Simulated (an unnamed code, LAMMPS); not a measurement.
## A ladder of settings on aqueous Zn2+ and SO4 2-, 2.2 mol of salt per kg of water at 330 K (165 atoms)

One fixed geometry of aqueous Zn2+ and SO4 2-, 2.2 mol of salt per kg of water at 330 K (165 atoms) is solved on a ladder of settings. A setting counts as converged where the r.m.s. difference of forces stays under 1 % of the r.m.s. force.

Main program and level: unnamed code; Kohn-Sham DFT, PBE+D4, PAW (set soft_2), plane waves.

This is a report of a sequence of runs, with most program output left out.

### Step 1. The structure

The cell holds 165 atoms: 59 O, 2 S, 102 H and 2 Zn. Its edges and angles: a = 11.508 Å, b = 11.508 Å, c = 11.508 Å, α = 90.0°, β = 90.0°, γ = 90.0°. 51 H2O, 2 Zn2+, 2 SO4 2- placed at random, at 1.35 g/cm³; overlaps pushed apart, then 10 ps at 420 K with divalent ions of Li, Roberts, Chakravorty and Merz (J. Chem. Theory Comput. 9, 2733 (2013)); MMFF94 bonds, angles, torsions, charges and radii (Halgren, J. Comput. Chem. 17, 490 (1996)) in harmonic and 12-6 forms; SPC/E water (Berendsen, Grigera and Straatsma, J. Phys. Chem. 91, 6269 (1987)). Snapshot after 20 ps at 330 K and fixed volume.

What the set-up can't give: The network of contacts between molecules at the start is that of the classical potential that made the cell, and needn't be the one that DFT or experiment would give. The density was typed from a rule of thumb and may lie off the real one at this temperature. Only the Γ point is sampled in the main run, in a cell whose shortest periodic width is 12 Å.

### Step 2. How the cell was made

A classical potential makes the cell, at a small fraction of what the same run would cost in DFT.

This step: classical MD, divalent ions of Li, Roberts, Chakravorty and Merz (J. Chem. Theory Comput. 9, 2733 (2013)); MMFF94 bonds, angles, torsions, charges and radii (Halgren, J. Comput. Chem. 17, 490 (1996)) in harmonic and 12-6 forms; SPC/E water (Berendsen, Grigera and Straatsma, J. Phys. Chem. 91, 6269 (1987)) (LAMMPS 22 Jul 2025 - Update 4).

Input file in.lmp:

```
# aqueous Zn2+ and SO4 2-, 2.2 mol of salt per kg of water
units real
atom_style full
boundary p p p
bond_style harmonic
angle_style harmonic
dihedral_style opls
improper_style harmonic
special_bonds lj 0 0 0.5 coul 0 0 0.75
read_data data.lmp
neigh_modify delay 0 every 1 check yes one 4000
comm_modify cutoff 12.0
timestep 0.5
thermo_style custom step time temp pe press density
thermo_modify norm yes
# push overlapping molecules apart
pair_style soft 2.6
pair_coeff * * 0.0
variable a equal ramp(1,60)
fix ad all adapt 1 pair soft a * * v_a
velocity all create 420 784451 mom yes dist gaussian
fix lim all nve/limit 0.03
fix lan all langevin 420 420 50 784452 zero yes
thermo 1000
run 3000 post no
unfix ad
pair_style lj/cut/coul/long 9.0
pair_modify mix arithmetic tail yes
pair_coeff 1 1 0.0763 3.0960   # O
pair_coeff 2 2 0.2681 3.4180   # S
pair_coeff 3 3 0.1553 3.1660   # O
pair_coeff 4 4 0.0000 1.0000   # H
pair_coeff 5 5 0.0035 2.2736   # Zn
kspace_style pppm 1.0e-4
# [... 18 lines left out ...]
compute msd all msd com yes
thermo 5000
fix md all nvt temp 330 330 100
run 20000 post no
print "== T330: mean square displacement over the hold $(c_msd[4]:%.2f) A^2"
unfix md
uncompute msd
write_dump all custom T330.dump id type xs ys zs modify sort id
```

The run is started by

```
lmp -in in.lmp -log none -nocite
```

The input also reads data.lmp (atoms, bonds and types; not printed here).

### Step 3. Plane-wave single point

The first run fixes the reference, at a cutoff of 420 eV.

Input file input.yaml:

```yaml
crystal:
  lattice:
    - [11.50753, 0.0, 0.0]
    - [0.0, 11.50753, 0.0]
    - [0.0, 0.0, 11.50753]
  atoms:
    - { symbol: O, position: [0.50274, 0.74717, 0.64209] }
    - { symbol: S, position: [0.54781, 0.6411, 0.6132] }
    - { symbol: O, position: [0.47602, 0.55115, 0.65683] }
    - { symbol: O, position: [0.65934, 0.62571, 0.66857] }
    - { symbol: O, position: [0.56579, 0.64102, 0.48928] }
    - { symbol: O, position: [0.14713, 0.4534, 0.95233] }
    - { symbol: S, position: [0.11579, 0.47634, 0.06932] }
    - { symbol: O, position: [0.19773, 0.41911, 0.14199] }
    - { symbol: O, position: [0.99461, 0.45714, 0.10032] }
    - { symbol: O, position: [0.11025, 0.59963, 0.08969] }
    - { symbol: O, position: [0.23362, 0.19944, 0.09678] }
    - { symbol: H, position: [0.24339, 0.14741, 0.16569] }
    - { symbol: H, position: [0.22876, 0.28205, 0.12332] }
    - { symbol: O, position: [0.68764, 0.80445, 0.4174] }
    - { symbol: H, position: [0.653, 0.73835, 0.46193] }
    - { symbol: H, position: [0.63556, 0.87377, 0.42326] }
    - { symbol: O, position: [0.91714, 0.87465, 0.937] }
    - { symbol: H, position: [0.8968, 0.95383, 0.96648] }
    - { symbol: H, position: [0.87234, 0.85841, 0.86433] }
    - { symbol: O, position: [0.47867, 0.02768, 0.40267] }
    - { symbol: H, position: [0.5157, 0.01245, 0.4798] }
    - { symbol: H, position: [0.53842, 0.05804, 0.34736] }
    - { symbol: O, position: [0.6581, 0.5943, 0.88893] }
    - { symbol: H, position: [0.65599, 0.62715, 0.8085] }
    - { symbol: H, position: [0.7407, 0.58284, 0.91338] }
    - { symbol: O, position: [0.20715, 0.66618, 0.36397] }
    - { symbol: H, position: [0.26499, 0.7169, 0.40439] }
    - { symbol: H, position: [0.23395, 0.6507, 0.28277] }
    - { symbol: O, position: [0.00497, 0.38943, 0.4717] }
    - { symbol: H, position: [0.94122, 0.43253, 0.51207] }
    - { symbol: H, position: [0.01605, 0.31199, 0.50954] }
    - { symbol: O, position: [0.30681, 0.59332, 0.81985] }
    [... 127 atom lines left out ...]
    - { symbol: H, position: [0.06054, 0.5023, 0.85274] }
    - { symbol: O, position: [0.63064, 0.88344, 0.87703] }
    - { symbol: H, position: [0.69409, 0.86344, 0.82113] }
    - { symbol: H, position: [0.56216, 0.83188, 0.86278] }
    - { symbol: Zn, position: [0.95909, 0.60237, 0.14967] }
    - { symbol: Zn, position: [0.37705, 0.46452, 0.72755] }
kpoints:
  mp_grid: { grid: [1, 1, 1] }
hamiltonian:
  xc: pbe
  dispersion: d4
scf:
  occupations: { method: fermi_dirac, width: 0.05 }
output:
  forces: true
  stress: true
  populations: true
  dos:
    method: { smearing: { sigma: 0.1 } }
    de: 0.1
    projected: { site_lists: { H: [H], O: [O], S: [S], Zn: [Zn] } }
  eigenvalues: true
  write_density: true
  write_potential: true
  volumetric_format: npy
```

The run is started by

```
dft run input.yaml --threads 4 --pin off --max-ram 8192MiB --backend cpu --events-out ev --progress --plain --runs-dir out
```

It took 35 s on 4 threads of Arm Neoverse V1, shared host; peak memory 2.1 GiB.

The run gave:

```yaml
free_energy: -43557.5943 eV
free_energy_per_atom: -263.9854 eV/atom
scf_cycles: 9
pressure: 2.266 GPa
r_m_s_force_component: 0.9621 eV/Å
longest_force: 8.263 eV/Å
fermi_energy: 1.189 eV
spacing_of_highest_filled_and_lowest_empty_level: 3.74 eV
spilling_of_the_projection: 0.0117
```

The r.m.s. force component of 0.96 eV/Å and the pressure of 2.3 GPa set the scale for the differences below.

### Step 4. Own harder PAW set (930 eV)

Another set of potentials is tried, to see how much of the result hangs on them. The valence count goes from 492 to 508 electrons, so the frozen core changes too. Besides, the cutoff goes from 420 to 930 eV.

This step: Kohn-Sham DFT, PBE+D4, PAW (dft set), plane waves (unnamed code).

Edit input.yaml of step 3 so:

```diff
@@ -12,2 +12,3 @@
   dispersion: d4
+  pseudopotentials: { kind: paw, source: dft }
 scf:
@@ -23,4 +24 @@
   eigenvalues: true
-  write_density: true
-  write_potential: true
-  volumetric_format: npy
```

Run time: 2 min. Hardware: 4 threads; peak memory 6.2 GiB.

Notices of the run: band edge not confirmed under output density.

Keys that differ from the reference: hamiltonian.pseudopotentials.kind = "paw" and hamiltonian.pseudopotentials.source = "dft".

Forces differ from the reference by 12 meV/Å r.m.s., 1.2 % of their size; the pressure by -0.066 GPa and the gap by +0.032 eV. It took 2 min and 12 cycles; the reference's time can't be set against it, since the two runs asked for unlike analyses.

### Step 5. Cutoff 300 eV

A lower cutoff means fewer plane waves; the question is what that does to the forces. It goes from 420 to 300 eV.

This step: Kohn-Sham DFT, PBE+D4, PAW (set soft_2), plane waves (unnamed code).

Edit input.yaml of step 4 so:

```diff
@@ -12,3 +12,2 @@
   dispersion: d4
-  pseudopotentials: { kind: paw, source: dft }
 scf:
@@ -24 +23,3 @@
   eigenvalues: true
+basis:
+  ecutwfc: "300 eV"
```

Elapsed: 25 s, on 4 threads; peak memory 1.5 GiB; 96 s of CPU time.

The program notes that the cutoff lies under the one recommended for these potentials.

Forces differ from the reference by 41 meV/Å r.m.s., 4.3 % of their size, over a tolerance of 1 %; the energy by +192 meV/atom, the pressure by -0.18 GPa and the gap by +0.014 eV. The setting is coarser than the default on purpose.

### Step 6. Functional RPBE+D4

This functional strengthens the gradient correction of exchange, which tends to weaken binding against PBE. Besides, the parameters of the dispersion term change with the functional.

This step: Kohn-Sham DFT, RPBE+D4, PAW (set soft_2), plane waves (unnamed code).

Edit input.yaml of step 5 so:

```diff
@@ -10,3 +10,3 @@
 hamiltonian:
-  xc: pbe
+  xc: rpbe
   dispersion: d4
@@ -23,3 +23 @@
   eigenvalues: true
-basis:
-  ecutwfc: "300 eV"
```

It took 32 s on 4 threads; peak memory 2.1 GiB.

Forces differ from the reference by 73 meV/Å r.m.s., 7.6 % of their size; the pressure by +0.33 GPa and the gap by +0.16 eV.

### Step 7. Dispersion off

The dispersion term is taken out, to show its share in the forces. Such a term doesn't depend on the density, so the levels stay.

This step: Kohn-Sham DFT, PBE, PAW (set soft_2), plane waves (unnamed code).

Edit input.yaml of step 6 so:

```diff
@@ -10,4 +10,3 @@
 hamiltonian:
-  xc: rpbe
-  dispersion: d4
+  xc: pbe
 scf:
```

It took 28 s on 4 threads; peak memory 2.1 GiB; 1.8 min of CPU time.

Forces differ from the reference by 7.8 meV/Å r.m.s., 0.81 % of their size; the pressure by +0.79 GPa.

### Step 8. Support functions low

With localised support functions most steps grow linearly with size, though the diagonalisation grows faster unless the density matrix is cut; this run measures error and cost at this size.

This step: Kohn-Sham DFT, PBE+D4, PAW (set soft_2), localised support functions (low) (unnamed code).

input.yaml, the sections that differ from step 7:

```yaml
hamiltonian:
  xc: pbe
  dispersion: d4
scf:
  occupations: { method: fermi_dirac, width: 0.05 }
  eigensolver: { kind: { support_functions: { accuracy: low } } }
  max_iter: 150
output:
  forces: true
  stress: true
  populations: true
  dos:
    method: { smearing: { sigma: 0.08 } }
    de: 0.1
    projected: { site_lists: { H: [H], O: [O], S: [S], Zn: [Zn] } }
  eigenvalues: true
# crystal, kpoints: as in step 7
```

The job ended after 3.7 min (4 threads; peak memory 3.7 GiB).

The program notes that the band table was not solved further than the SCF left it and it switched symmetry off.

Keys that differ from the reference: support_functions.accuracy = "low" and scf.max_iter = 150.

Forces differ from the reference by 12 meV/Å r.m.s., 1.3 % of their size, over a tolerance of 1 %; the energy by -6.1 meV/atom and the pressure by -0.085 GPa. It took 3.7 min and 16 cycles; the reference's time can't be set against it, since the two runs asked for unlike analyses.

### Step 9. K-mesh 2×2×2

Large cells are often run on few k-points; this run checks whether the reference had enough.

This step: Kohn-Sham DFT, PBE+D4, PAW (set soft_2), plane waves (unnamed code).

input.yaml, the sections that differ from step 8:

```yaml
kpoints:
  mp_grid: { grid: [2, 2, 2] }
scf:
  occupations: { method: fermi_dirac, width: 0.05 }
output:
  forces: true
  stress: true
  populations: intrinsic
  dos:
    method: { smearing: { sigma: 0.1 } }
    de: 0.1
    projected: { site_lists: { H: [H], O: [O], S: [S], Zn: [Zn] } }
  eigenvalues: true
# crystal, hamiltonian: as in step 8
```

Wall time 4.3 min (4 threads); peak memory 6.2 GiB; 17 min of CPU time.

The program notes that it cut back its work space to fit the memory limit.

Forces differ from the reference by 1.1 meV/Å r.m.s., 0.11 % of their size, well within a tolerance of 1 %; the energy by -0.28 meV/atom and the gap by -0.0085 eV. It took 4.3 min and 9 cycles; the reference's time can't be set against it, since the two runs asked for unlike analyses.

### Step 10. A changed input

A doubtful change is made on purpose, to see how the program answers.

The cell differs from the one that the last finished run ended in (a 11.508 → 21.746 Å, b 11.508 → 21.746 Å, c 11.508 → 21.746 Å).

Input file input.yaml:

```yaml
crystal:
  lattice:
    - [21.74607979, 0.0, 0.0]
    - [0.0, 21.74607979, 0.0]
    - [0.0, 0.0, 21.74607979]
  atoms:
    [... the 165 atom lines of step 3 ...]
kpoints:
  mp_grid: { grid: [1, 1, 1] }
hamiltonian:
  xc: pbe
  dispersion: d4
scf:
  occupations: { method: fermi_dirac, width: 0.05 }
  max_iter: 75
output:
  forces: true
```

Wall time 1.9 min (4 threads); peak memory 6.8 GiB.

The run was cut off at its time limit.

The change made on purpose: crystal.lattice.

### Step 11. All settings compared

Each row is set against the plane-wave reference (Kohn-Sham DFT, PBE+D4, PAW (set soft_2), plane waves; r.m.s. force component 0.962 eV/Å). Energies are set beside the reference only for runs with its functional, potentials and electron count. The program adds a Pulay correction for the finite basis to its stress, so pressure follows the cutoff otherwise than in a code without one. Times are for 4 threads of Arm Neoverse V1, shared host. The reference's time includes grids, which some other runs skip.

| run | Δ force, r.m.s. (meV/Å) | share of r.m.s. force (%) | Δ energy (meV/atom) | Δ pressure (GPa) | Δ gap (eV) | cycles | time | host memory (GiB) |
| --- | --- | --- | --- | --- | --- | --- | --- | --- |
| reference | - | - | - | - | - | 9 | 35 s | 2.1 |
| own harder PAW set (930 eV) | 11.6 | 1.21 | - | -0.0659 | 0.0315 | 12 | 2 min | 6.2 |
| cutoff 300 eV | 41.2 | 4.28 | 192 | -0.183 | 0.014 | 10 | 25 s | 1.5 |
| functional RPBE+D4 | 72.9 | 7.58 | - | 0.326 | 0.163 | 9 | 32 s | 2.1 |
| dispersion off | 7.76 | 0.807 | - | 0.793 | 0 | 9 | 28 s | 2.1 |
| support functions low | 12.3 | 1.28 | -6.13 | -0.0845 | 5.0e-4 | 16 | 3.7 min | 3.7 |
| k-mesh 2×2×2 | 1.05 | 0.109 | -0.282 | 0.001 | -0.0085 | 9 | 4.3 min | 6.2 |

[end of part 1 of 2]

[Logs are printed without paths, hosts, clocks, repeated set-up lines and the standing remarks that a program may print on its own settings, such as how far it seeks lower states.]

[Hosts, paths, dates, database ids (printed as entryN), source tags and the programs' standing remarks are cut or masked in the printed files.]

[The MMFF94 radii named for the starting cell were scaled by 0.96; in molecules described by MMFF94, hydrogen bound to N, O or S took a small fixed 12-6 site in their place.]
